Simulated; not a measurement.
## Angle-resolved view of four-layer ZrHBr

How far below the vacuum do the levels of four-layer ZrHBr lie, and where along the normal do they sit?

Calculated with an electronic-structure code; DFT, PBEsol, plane-wave PAW, default files, scalar-relativistic.

## (1) Set-up

The cell holds 24 atoms: 8 Br, 8 Zr and 8 H. Its edges and angles: a = 3.451 Å, b = 3.451 Å, c = 52.460 Å, α = 90.0°, β = 90.0°, γ = 120.0°. It derives from ZrHBr. How the cell was made: sheets cut from a layered crystal; 4 sheets. Regions: L1, 1 atom (1 Br); L2, 1 atom (1 Zr); L3, 1 atom (1 H); rest, 21 atoms (7 H, 7 Zr and 7 Br). Vacuum lies along c.

## (2) Bands by layer

This is the main run. States are solved along the surface zone's path and weighed by where they lie along the normal, since photoemission sees the top layers.

The input, input.yaml:

```yaml
crystal:
  lattice:
    - [3.4509752348, -3.0e-10, 0.0]
    - [-1.7254876172, 2.9886322213, 0.0]
    - [0.0, 0.0, 52.4603177809]
  atoms:
    - { symbol: Br, position: [0.6666666667, 0.3333333333, 0.833670939] }
    - { symbol: Zr, position: [0.3333333333, 0.6666666667, 0.7983669654] }
    - { symbol: H, position: [0.6666666667, 0.3333333333, 0.7827672206] }
    - { symbol: H, position: [0.3333333333, 0.6666666667, 0.7601173005] }
    - { symbol: Zr, position: [0.6666666667, 0.3333333333, 0.744490486] }
    - { symbol: Br, position: [0.3333333333, 0.6666666667, 0.7093542672] }
    - { symbol: Br, position: [0.6666666667, 0.3333333333, 0.652465175] }
    - { symbol: Zr, position: [0.3333333333, 0.6666666667, 0.617340407] }
    - { symbol: H, position: [0.6666666667, 0.3333333333, 0.6017514904] }
    - { symbol: H, position: [0.3333333333, 0.6666666667, 0.57912172] }
    - { symbol: Zr, position: [0.6666666667, 0.3333333333, 0.5635366746] }
    - { symbol: Br, position: [0.3333333333, 0.6666666667, 0.5284104628] }
    - { symbol: Br, position: [0.6666666667, 0.3333333333, 0.4715895372] }
    - { symbol: Zr, position: [0.3333333333, 0.6666666667, 0.4364633254] }
    - { symbol: H, position: [0.6666666667, 0.3333333333, 0.42087828] }
    - { symbol: H, position: [0.3333333333, 0.6666666667, 0.3982485096] }
    - { symbol: Zr, position: [0.6666666667, 0.3333333333, 0.382659593] }
    - { symbol: Br, position: [0.3333333333, 0.6666666667, 0.347534825] }
    - { symbol: Br, position: [0.6666666667, 0.3333333333, 0.2906457328] }
    - { symbol: Zr, position: [0.3333333333, 0.6666666667, 0.255509514] }
    - { symbol: H, position: [0.6666666667, 0.3333333333, 0.2398826995] }
    - { symbol: H, position: [0.3333333333, 0.6666666667, 0.2172327794] }
    - { symbol: Zr, position: [0.6666666667, 0.3333333333, 0.2016330346] }
    - { symbol: Br, position: [0.3333333333, 0.6666666667, 0.166329061] }
kpoints:
  mp_grid: { grid: [12, 12, 1] }
scf:
  occupations: { method: fermi_dirac, width: 0.05 }
  n_extra_bands: 21
hamiltonian:
  xc: pbesol
  pseudopotentials: { kind: paw }
output:
  forces: true
  write_potential: true
  volumetric_format: []
  dos:
    projected:
      site_lists:
        layer_1: [0]
        layer_2: [1]
        layer_3: [2]
        other_layers: [3, 4, 5, 6, 7, 8, 9, 10, 11, 12, 13, 14, 15, 16, 17, 18, 19, 20, 21, 22, 23]
    de: 0.05
    e_range: [-30, 12]
    method: { smearing: { sigma: 0.15, scheme: gaussian } }
  eigenstates:
    kpoints:
      - [0.33333333, 0.33333333, 0.0]
      - [0.3125, 0.3125, 0.0]
      - [0.29166667, 0.29166667, 0.0]
      - [0.27083333, 0.27083333, 0.0]
      - [0.25, 0.25, 0.0]
      - [0.22916667, 0.22916667, 0.0]
      # [... 30 more points ...]
      - [0.375, 0.25, 0.0]
      - [0.35416667, 0.29166667, 0.0]
    e_range: [-8.0, 4.0]
    unfold:
      supercell_matrix: [[1, 0, 0], [0, 1, 0], [0, 0, 1]]
      layers:
        axis: 3
        edges: [0.090081, 0.209433, 0.456894, 0.543106, 0.790565, 0.909917]
```

On the command line:

```sh
$ dft run input.yaml --threads 8 --pin off --max-ram 20480MiB --backend cpu --events-out ev --progress --plain --runs-dir out
```

Numbers of over 12 decimals in the logs are rounded to 6 here.

The program printed:

```text
scf.n_extra_bands = 21 over 80 filled bands (N_el = 160.0): the run solves 101 bands
Engine: dft, aarch64-unknown-linux-gnu
Pseudopotentials: kind: paw
Pseudopotential: Br, paw, valence charge 7, recommended cutoff 420 eV (normal), Br.paw
Pseudopotential: Zr, paw, valence charge 12, recommended cutoff 420 eV (normal), Zr.paw
Pseudopotential: H, paw, valence charge 1, recommended cutoff 420 eV (normal), H.paw
Functional definition: PBEsol
  exchange = pbesol_x
  correlation = pbesol_c
Crystal: 24 atoms, lattice volume = 541.060 Å³
Basis set: ecut = 420 eV, 10483 PW (Γ), exchange–correlation on 48×48×720 points (8 copies of the dense FFT grid, shifted against one another)
Bands: 101, of which v1, the nominal top of the filled ones, is band 80 counted from 1 (79 counted from 0)
Symmetry: 12 space group operations
Space group: P-3m1 (ITA 164), of the structure as read, at distance tolerance 8.1e-5 Å
k-points: 19 of 144
Non-local potential: Br, projectors of the file, l = 0: 2, l = 1: 2, l = 2: 2
Non-local potential: Zr, projectors of the file, l = 0: 3, l = 1: 2, l = 2: 2, l = 3: 2
Non-local potential: H, projectors of the file, l = 0: 2, l = 1: 1
PAW form: soft (Blöchl's): semilocal exchange-correlation on the pseudo side does not see the compensation charge
PAW frozen core: Br, regenerated for the run's functional, and the local potential with it (the file was generated under x = pbe(κ = 0.804, μ = 0.219515), c = pbe(β = 0.066725))
PAW frozen core: Zr, regenerated for the run's functional, and the local potential with it (the file was generated under x = pbe(κ = 0.804, μ = 0.219515), c = pbe(β = 0.066725))
PAW one-centre angular grid: Br, 110 points (default); XC on 64 Gauss nodes
PAW one-centre angular grid: Zr, 590 points (default); XC on 64 Gauss nodes
PAW one-centre angular grid: H, 110 points (default); XC on 64 Gauss nodes
Initial density: superposition of atomic densities (neutral atoms: chi_scale 0, normalization atom), corrected by the library's trained network
Initial wavefunctions: pseudopotential atomic-orbital guess
Functional: x = pbesol(κ = 0.804, μ = 0.123457), c = pbesol(β = 0.046)
SCF iter   1: F=—  HF=-55068.020527 eV  |F-HF|=—  |Δ(HF+E_count)|=         —  Δρ=7.41e-3  dr2=1.07e0  ethr=1.77e-3  ⟨swp⟩=7.3  Hψ=8666  notcnv=0  defer=3
preconditioner: auto → LDOS  [metal: Δε(μ)=0.012 eV  Ē_g=8.388 eV  σ=0.050 eV  W_gap=0.06  n_scr=114 (ndim 8)  ℏωp=15.6 eV  f_vac=0.274  D(μ)=8.47/eV (n_scr^D=28)  β→1.0]
SCF iter   2: F=—  HF=-55067.953072 eV  |F-HF|=—  |Δ(HF+E_count)|=   6.75e-2  Δρ=4.10e-3  dr2=1.72e-1  ethr=6.67e-4  ⟨swp⟩=2.1  Hψ=3250  notcnv=0  defer=134
SCF iter   3: F=—  HF=-55067.916540 eV  |F-HF|=—  |Δ(HF+E_count)|=   3.65e-2  Δρ=1.21e-3  dr2=3.05e-2  ethr=1.08e-4  ⟨swp⟩=2.0  Hψ=3402  notcnv=0  defer=134
SCF iter   4: F=—  HF=-55067.910492 eV  |F-HF|=—  |Δ(HF+E_count)|=   6.05e-3  Δρ=2.90e-4  dr2=1.30e-3  ethr=1.91e-5  ⟨swp⟩=2.0  Hψ=2484  notcnv=0  defer=134
SCF iter   5: F=—  HF=-55067.910226 eV  |F-HF|=—  |Δ(HF+E_count)|=   2.67e-4  Δρ=9.40e-5  dr2=1.47e-4  ethr=8.10e-7  ⟨swp⟩=2.6  Hψ=3465  notcnv=0  defer=134
SCF iter   6: F=—  HF=-55067.910215 eV  |F-HF|=—  |Δ(HF+E_count)|=   1.01e-5  Δρ=2.26e-5  dr2=6.67e-6  ethr=9.17e-8  ⟨swp⟩=2.2  Hψ=2554  notcnv=0  defer=134
SCF iter   7: F=—  HF=-55067.909865 eV  |F-HF|=—  |Δ(HF+E_count)|=   3.50e-4  Δρ=6.34e-6  dr2=4.79e-7  ethr=4.17e-9  ⟨swp⟩=2.1  Hψ=2873  notcnv=0  defer=134
SCF iter   8: F=-55067.909865 eV  HF=-55067.909865 eV  |F-HF|=3.25e-9  |Δ(HF+E_count)|=   4.08e-8  Δρ=2.21e-6  dr2=5.03e-8  ethr=6.25e-11  ⟨swp⟩=19.6  Hψ=17742  notcnv=0
SCF 1 converged in 8 iterations: F = -55067.909865 eV  dr2 = 5.03e-8
  greatest PAW one-centre occupation: 0.996 electrons in one spin orbital (limit 2), on the Zr atom at site 13 (counted from 0), in its partial waves of l = 0
NSCF: frozen V_eff on 38 k-points
WARN: The input density's exchange-correlation potential varies sharply where the density is thin. Do not read a vacuum level from v_tot or v_xc, or from such a field of the output density. On a cell that repeats whose density bears no net charge and no dipole along the vacuum's axis use v_es (v_loc + v_h of the components); under efield.dipole_correction with no amplitude use v_es + v_field, which holds any external [...]
SCF converged after 8 iterations
Free energy (F): -55067.909865 eV
Harris-Foulkes:  -55067.909865 eV  (|F-HF|=3.25e-9)
Internal energy: -55067.840364 eV  (E = F + TS)
E sigma→0 (E₀):  -55067.875115 eV
Entropy (-TS):   -0.069501 eV (-2.896 meV/atom)
Fermi energy:    6.949442 eV
--- Per-component energies (eV) ---
  E_band       = -1647.830074
  E_kinetic    = 3856.107975
  E_local      = -166588.313602  (includes V_loc(G=0)·N_el)
  E_nonlocal   = 1225.887663
  E_hartree    = 81534.423540
  E_xc         = -3457.663879
  E_vxc        = -2460.825946  (∫ρ·V_xc dr)
  E_paw        = -40827.289292  (= ΣΔE_a)
  E_vpaw       = -749.543617  (= ΣTr[D̂ρ^β])
  E_aug_tail   = -0.009218  (compensation charges beyond the density's cutoff)
  E_ewald      = 69186.952522
  E_core_change = 2.063926  (= ΣΔE_core)
  E_smearing   = -0.069501  (= −TS)
  E_closure    = -0.000000  (closes the sum)
  Σ components = -55067.909865   (vs F -55067.909865, Δ=0.00e0)
--- Forces (eV/Å), atoms counted from 1 ---
  atom   1  Br     0.00000000    -0.00000000     0.08988538
  atom   2  Zr    -0.00000000     0.00000000     0.07808949
  atom   3  H      0.00000000     0.00000000     0.00563496
  atom   4  H     -0.00000000     0.00000000     0.00145940
  atom   5  Zr     0.00000000    -0.00000000     0.01955866
  atom   6  Br     0.00000000    -0.00000000    -0.00210318
  atom   7  Br     0.00000000     0.00000000     0.00689849
  atom   8  Zr     0.00000000     0.00000000    -0.00315537
  atom   9  H      0.00000000     0.00000000     0.00131634
  atom  10  H      0.00000000    -0.00000000    -0.00009323
  atom  11  Zr     0.00000000    -0.00000000     0.00203644
  atom  12  Br    -0.00000000    -0.00000000    -0.00426830
  atom  13  Br     0.00000000     0.00000000     0.00426830
  atom  14  Zr     0.00000000     0.00000000    -0.00203644
  atom  15  H      0.00000000     0.00000000     0.00009323
  atom  16  H     -0.00000000    -0.00000000    -0.00131634
  atom  17  Zr    -0.00000000    -0.00000000     0.00315537
  atom  18  Br    -0.00000000    -0.00000000    -0.00689849
  atom  19  Br     0.00000000     0.00000000     0.00210318
  atom  20  Zr     0.00000000     0.00000000    -0.01955866
  atom  21  H      0.00000000    -0.00000000    -0.00145940
  atom  22  H      0.00000000     0.00000000    -0.00563496
  atom  23  Zr     0.00000000    -0.00000000    -0.07808949
  atom  24  Br    -0.00000000     0.00000000    -0.08988538
  max |Σ_I F_I| component: 4.19e-17 eV/Å
--- Band table (eV; the first three rows and the last of 19) ---
  k-point 0: bands = [... 76 lower, 6.9742, 6.9742, 6.9804, 6.9804, 6.9868, 6.9868, 6.9906, 6.9906, ... 17 higher]
  k-point 1: bands = [... 76 lower, 6.7408, 6.7501, 6.7606, 6.7685, 7.0089, 7.0139, 7.0190, 7.0213, ... 17 higher]
  k-point 2: bands = [... 76 lower, 6.2882, 6.3124, 6.3411, 6.3623, 7.1597, 7.1613, 7.1646, 7.1647, ... 17 higher]
  k-point 18: bands = [... 76 lower, 7.1926, 7.2053, 7.2299, 7.2763, 7.3401, 7.4364, 7.5459, 7.6400, ... 17 higher]
```

It took 37 s on 8 threads of Arm Neoverse V2, shared host; peak memory 3.3 GiB.

Numbers from this step:

```
free energy                                    : -55067.9099 eV
energy at zero smearing                        : -55067.8751 eV
smearing term TS                               : 0.06950 eV
Fermi energy                                   : 6.949 eV
symmetry operations                            : 12
zero of energy                                 : Fermi level
share of occupied states in no projected shell : 0.0068 of the occupied states in the window
DOS at the Fermi level                         : 7.910 states/eV/cell
work function, upper face                      : 3.548 eV
work function, lower face                      : 3.548 eV
```

A(k,E), total over k along the path and E. Zero: Fermi level.

Ten even steps from '_' (0.2 eV⁻¹) to '@' (30.7 eV⁻¹), each cell a mean:
```
..::::............::::..__....::::::--::::::......____......
____..::....::::..________________::......__________________
________......::--::..______..::::..::::::::::::::..________
----::::::..____..::====++====------::..__________..::::::--
__..::..__..::::::::--========::..____________________::..__
______..::......::::::........::..________________....______
____________....::::::::....::::--::::::::::::::..__________
____________..::..________________::::..____________________
::::::::::..__________________________..::::::::::::::::::::
____________________________________________________________
____________________________________________________________
____________________________________________________________
________________..--++%%@@@@**==::..________________________
____________--++++==++--::::++++==++++--::......____________
......::--++==::::==..........----::::--==========--........
----------::::----....________..::::::::----======++==------
__..::--::::..--::..__________....::..____........::----..__
--==--::::::--::..______________....--......________..::----
++++==------::..____________________::--::::--------====++++
**++==--::::........____________......::--::........::--==**
__..::::::..____..................______..::::::::::--::..__
__________..::..____________________..::::::::::::::..______
```
Columns: k along the path (Å⁻¹) from 0 to 2.87; rows upwards: E (eV) from -7.7 to 1.92.

A(k,E), top over k along the path and E. Zero: Fermi level.

Values in eV⁻¹, 12 rows by 16 columns, each cell a mean:
```
0.34 0.55 0.58 0.57 0.51 0.46 0.24 0.34 0.55 0.87 0.80 0.47 0.22 0.11 0.17 0.25
0.53 0.35 0.36 0.42 0.79 0.84 0.85 0.80 0.75 0.76 0.51 0.31 0.30 0.33 0.36 0.52
0.46 0.60 0.48 0.43 0.51 0.87 0.96 0.98 0.75 0.21 0.06 0.04 0.04 0.13 0.53 0.46
0.03 0.05 0.29 0.49 0.73 0.53 0.45 0.47 0.72 0.64 0.47 0.46 0.46 0.40 0.07 0.03
0.23 0.27 0.33 0.35 0.11 0.05 0.05 0.05 0.06 0.25 0.39 0.37 0.36 0.33 0.27 0.23
0.04 0.04 0.03 0.03 0.04 0.05 0.06 0.06 0.04 0.04 0.04 0.04 0.04 0.04 0.04 0.04
0.02 0.02 0.03 0.06 0.24 0.92 1.87 1.48 0.60 0.15 0.07 0.05 0.04 0.03 0.02 0.02
0.07 0.11 0.46 1.09 1.37 1.62 0.77 1.14 1.62 1.31 1.20 1.09 1.03 0.44 0.10 0.07
0.86 1.08 1.31 0.91 1.16 0.47 0.41 0.41 0.73 0.89 0.71 0.83 0.90 1.48 1.30 0.86
1.24 1.24 0.81 1.03 0.45 0.19 0.14 0.15 0.25 0.83 0.63 0.33 0.28 0.34 0.92 1.21
1.63 1.29 1.03 0.58 0.37 0.21 0.12 0.15 0.28 0.46 0.98 1.01 0.76 0.80 1.17 1.64
0.08 0.16 0.26 0.23 0.15 0.26 0.35 0.32 0.20 0.17 0.28 0.56 0.83 0.76 0.38 0.10
```
Columns: k along the path (Å⁻¹) from 0 to 2.87; rows upwards: E (eV) from -7.7 to 1.92.

A(k,E), middle over k along the path and E. Zero: Fermi level.

Values in eV⁻¹, 12 rows by 16 columns, each cell a mean:
```
0.20 0.29 0.25 0.21 0.19 0.19 0.11 0.15 0.23 0.30 0.35 0.34 0.24 0.13 0.11 0.17
0.20 0.17 0.21 0.19 0.24 0.28 0.30 0.29 0.25 0.26 0.20 0.14 0.16 0.18 0.17 0.20
0.16 0.20 0.18 0.19 0.20 0.25 0.24 0.25 0.20 0.06 0.02 0.02 0.02 0.06 0.19 0.16
0.01 0.02 0.08 0.14 0.22 0.22 0.25 0.24 0.26 0.23 0.18 0.18 0.19 0.15 0.03 0.01
0.04 0.05 0.07 0.08 0.04 0.03 0.04 0.04 0.03 0.08 0.14 0.16 0.17 0.13 0.07 0.04
0.02 0.02 0.02 0.03 0.04 0.06 0.09 0.08 0.05 0.04 0.03 0.03 0.03 0.03 0.02 0.02
0.03 0.03 0.04 0.09 0.36 1.29 2.65 2.04 0.87 0.24 0.10 0.07 0.06 0.04 0.03 0.03
0.15 0.24 0.83 1.92 2.28 2.74 1.55 2.15 2.64 2.22 2.08 1.67 1.32 0.73 0.21 0.15
1.19 1.50 1.72 1.08 1.65 0.51 0.33 0.34 1.02 1.15 0.90 1.32 1.68 2.23 1.69 1.19
1.49 1.61 1.26 1.54 0.61 0.30 0.27 0.28 0.35 1.17 0.80 0.38 0.35 0.44 1.44 1.53
2.65 1.86 1.46 0.73 0.30 0.16 0.11 0.12 0.20 0.48 1.34 1.09 0.67 0.76 1.42 2.55
0.20 0.44 0.37 0.26 0.23 0.27 0.30 0.29 0.25 0.24 0.38 1.05 1.43 1.40 0.88 0.26
```
Columns: k along the path (Å⁻¹) from 0 to 2.87; rows upwards: E (eV) from -7.7 to 1.92.

Peaks of A(k,E) at the labelled points: for each region the eleven nearest the zero at most, each over 6 % of that point's highest, and the highest may be left out; weight and spread sum the levels within three half widths or 0.3 eV, so near peaks share levels. Peaks of the spectral function, the first 40 of 77 rows:

| point | weight on | E (eV) | A (1/eV) | weight near the peak | rms spread of levels (eV) |
| --- | --- | --- | --- | --- | --- |
| K | total | -6.18 | 20.1 | 11 | 0.173 |
| K | total | -5.94 | 13.46 | 9 | 0.171 |
| K | total | -5.76 | 12.75 | 6 | 0.131 |
| K | total | -5.62 | 11.68 | 4 | 0.07 |
| K | total | -4.86 | 14.31 | 8 | 0.124 |
| K | total | -4.72 | 14.91 | 8 | 0.124 |
| K | total | -1.88 | 15.86 | 4 | 0.006 |
| K | total | 0.28 | 16.29 | 6 | 0.085 |
| K | top | -6.34 | 4.387 | 1.666 | 0.13 |
| K | top | -6.12 | 1.474 | 1.421 | 0.163 |
| K | top | -5.94 | 1.7 | 0.765 | 0.14 |
| K | top | -5.76 | 1.731 | 0.791 | 0.127 |
| K | top | -4.94 | 1.647 | 0.7 | 0.09 |
| K | top | -4.86 | 1.703 | 0.744 | 0.103 |
| K | top | -1.88 | 0.847 | 0.211 | 0.005 |
| K | top | 0.34 | 1.689 | 0.781 | 0.113 |
| K | middle | -6.18 | 4.079 | 1.464 | 0.122 |
| K | middle | -5.74 | 1.528 | 0.669 | 0.127 |
| K | middle | -5.62 | 1.597 | 0.506 | 0.069 |
| K | middle | -4.86 | 1.987 | 1.073 | 0.132 |
| K | middle | -4.64 | 2.197 | 0.857 | 0.104 |
| K | middle | 0.28 | 0.542 | 0.206 | 0.088 |
| K | middle | 0.68 | 0.361 | 0.172 | 0.124 |
| K | middle | 1.9 | 0.527 | 0.411 | 0.115 |
| Γ | total | -5.58 | 4.62 | 2 | 0.131 |
| Γ | total | -5.32 | 4.831 | 2 | 0.131 |
| Γ | total | -4.98 | 4.778 | 1 | 0 |
| Γ | total | -4.58 | 5.306 | 2 | 0.102 |
| Γ | total | -4.38 | 5.517 | 2 | 0.102 |
| Γ | total | -3.54 | 48.5 | 18 | 0.069 |
| Γ | total | -0.86 | 8.889 | 4 | 0.102 |
| Γ | total | -0.76 | 8.335 | 4 | 0.102 |
| Γ | total | 0.04 | 32.65 | 8 | 0.006 |
| Γ | total | 0.5 | 30.79 | 8 | 0.021 |
| Γ | top | -7.28 | 0.618 | 0.325 | 0.158 |
| Γ | top | -7.06 | 0.693 | 0.342 | 0.153 |
| Γ | top | -5.32 | 0.464 | 0.142 | 0.121 |
| Γ | top | -4.98 | 0.549 | 0.115 | 0 |
| Γ | top | -4.58 | 0.831 | 0.318 | 0.102 |
| Γ | top | -4.38 | 0.782 | 0.318 | 0.102 |

The DOS has structure finer than the step of the table below, so its rows give means over 1 eV, whole bins alone (the curve runs from -29.9 to 1.73 eV). Peaks (eV: height): total -27.6: 88.5, -16.8: 28.2, -4.7: 26.2, -1.8: 15.3; Br 4p -6.8: 11.4, -4.7: 17.5; Zr 4d -4.7: 4.90, -1.8: 11.7, -0.8: 12.9, 0.4: 12.8; H 1s -27.8: 1.15, -7.5: 2.82, -6.1: 4.13, -4.7: 3.05; Zr 5s -17.2: 1.27, -7.5: 1.75, -1.7: 1.14, -0.8: 0.535.

* holds the states left over by the projection beside any projected weight of its own. Table of DOS by E, zero at the Fermi level; means over each step; 7 of 8 lines; values in states/eV/cell:

| E (eV) | total | Br 4p | Zr 4d | H 1s | Zr 5s | Zr 5p* | Br 4s |
| --- | --- | --- | --- | --- | --- | --- | --- |
| -29 | 0 | 0 | 0 | 0 | 0 | 0 | 0 |
| -28 | 31.7 | 0.190 | 0.117 | 0.362 | 0.0989 | 0 | 0.0812 |
| -27 | 16.3 | 0.0483 | 0.0448 | 0.0163 | 0.0231 | 0 | 0.00888 |
| -26 | 0 | 0 | 0 | 0 | 0 | 0 | 0 |
| -25 | 0 | 0 | 0 | 0 | 0 | 0 | 0 |
| -24 | 0 | 0 | 0 | 0 | 0 | 0 | 0 |
| -23 | 0 | 0 | 0 | 0 | 0 | 0 | 0 |
| -22 | 0 | 0 | 0 | 0 | 0 | 0 | 0 |
| -21 | 0 | 0 | 0 | 0 | 0 | 0 | 0 |
| -20 | 0 | 0 | 0 | 0 | 0 | 0 | 0 |
| -19 | 0 | 0 | 0 | 0 | 0 | 0 | 0 |
| -18 | 0.668 | 0.00548 | 0.0147 | 4.5e-4 | 0.108 | 0.00771 | 0.531 |
| -17 | 15.1 | 0.104 | 0.915 | 0.0233 | 0.814 | 0.152 | 13.0 |
| -16 | 0.266 | 7.6e-4 | 0.0205 | 4.8e-4 | 0.00241 | 0.00228 | 0.239 |
| -15 | 0 | 0 | 0 | 0 | 0 | 0 | 0 |
| -14 | 0 | 0 | 0 | 0 | 0 | 0 | 0 |
| -13 | 0 | 0 | 0 | 0 | 0 | 0 | 0 |
| -12 | 0 | 0 | 0 | 0 | 0 | 0 | 0 |
| -11 | 0 | 0 | 0 | 0 | 0 | 0 | 0 |
| -10 | 0 | 0 | 0 | 0 | 0 | 0 | 0 |
| -9 | 0.119 | 0.0270 | 0.00199 | 0.0441 | 0.0386 | 0.00219 | 0.00511 |
| -8 | 3.40 | 0.849 | 0.363 | 1.17 | 0.836 | 0.0812 | 0.0989 |
| -7 | 12.8 | 7.27 | 2.29 | 1.94 | 0.996 | 0.219 | 0.108 |
| -6 | 14.4 | 8.36 | 2.71 | 2.45 | 0.373 | 0.336 | 0.167 |
| -5 | 18.6 | 12.3 | 3.65 | 1.99 | 0.209 | 0.256 | 0.201 |
| -4 | 14.3 | 11.0 | 2.22 | 0.873 | 0.0371 | 0.172 | 0.0551 |
| -3 | 0.290 | 0.226 | 0.0491 | 0.0124 | 1.0e-4 | 0.00239 | 4.6e-4 |
| -2 | 5.36 | 0.420 | 4.12 | 0.0514 | 0.406 | 0.334 | 0.0306 |
| -1 | 7.79 | 0.403 | 6.66 | 0.0896 | 0.384 | 0.252 | 0.00783 |
| 0 | 8.48 | 0.601 | 7.41 | 0.0512 | 0.107 | 0.305 | 0.00567 |
| 1 | 9.38 | 0.923 | 7.86 | 0.0575 | 0.0716 | 0.430 | 0.0420 |

[end of part 1 of 3]

[Logs are printed without paths, hosts, clocks, repeated set-up lines and the standing remarks that a program may print on its own settings, such as how far it seeks lower states.]

[Hosts, paths, dates, database ids (printed as entryN), source tags and the programs' standing remarks are cut or masked in the printed files.]

[Maps of the electrostatic potential energy from the program leave out the sawtooth potential of an applied field or a dipole correction, so their vacuum need not be flat; work functions include it.]
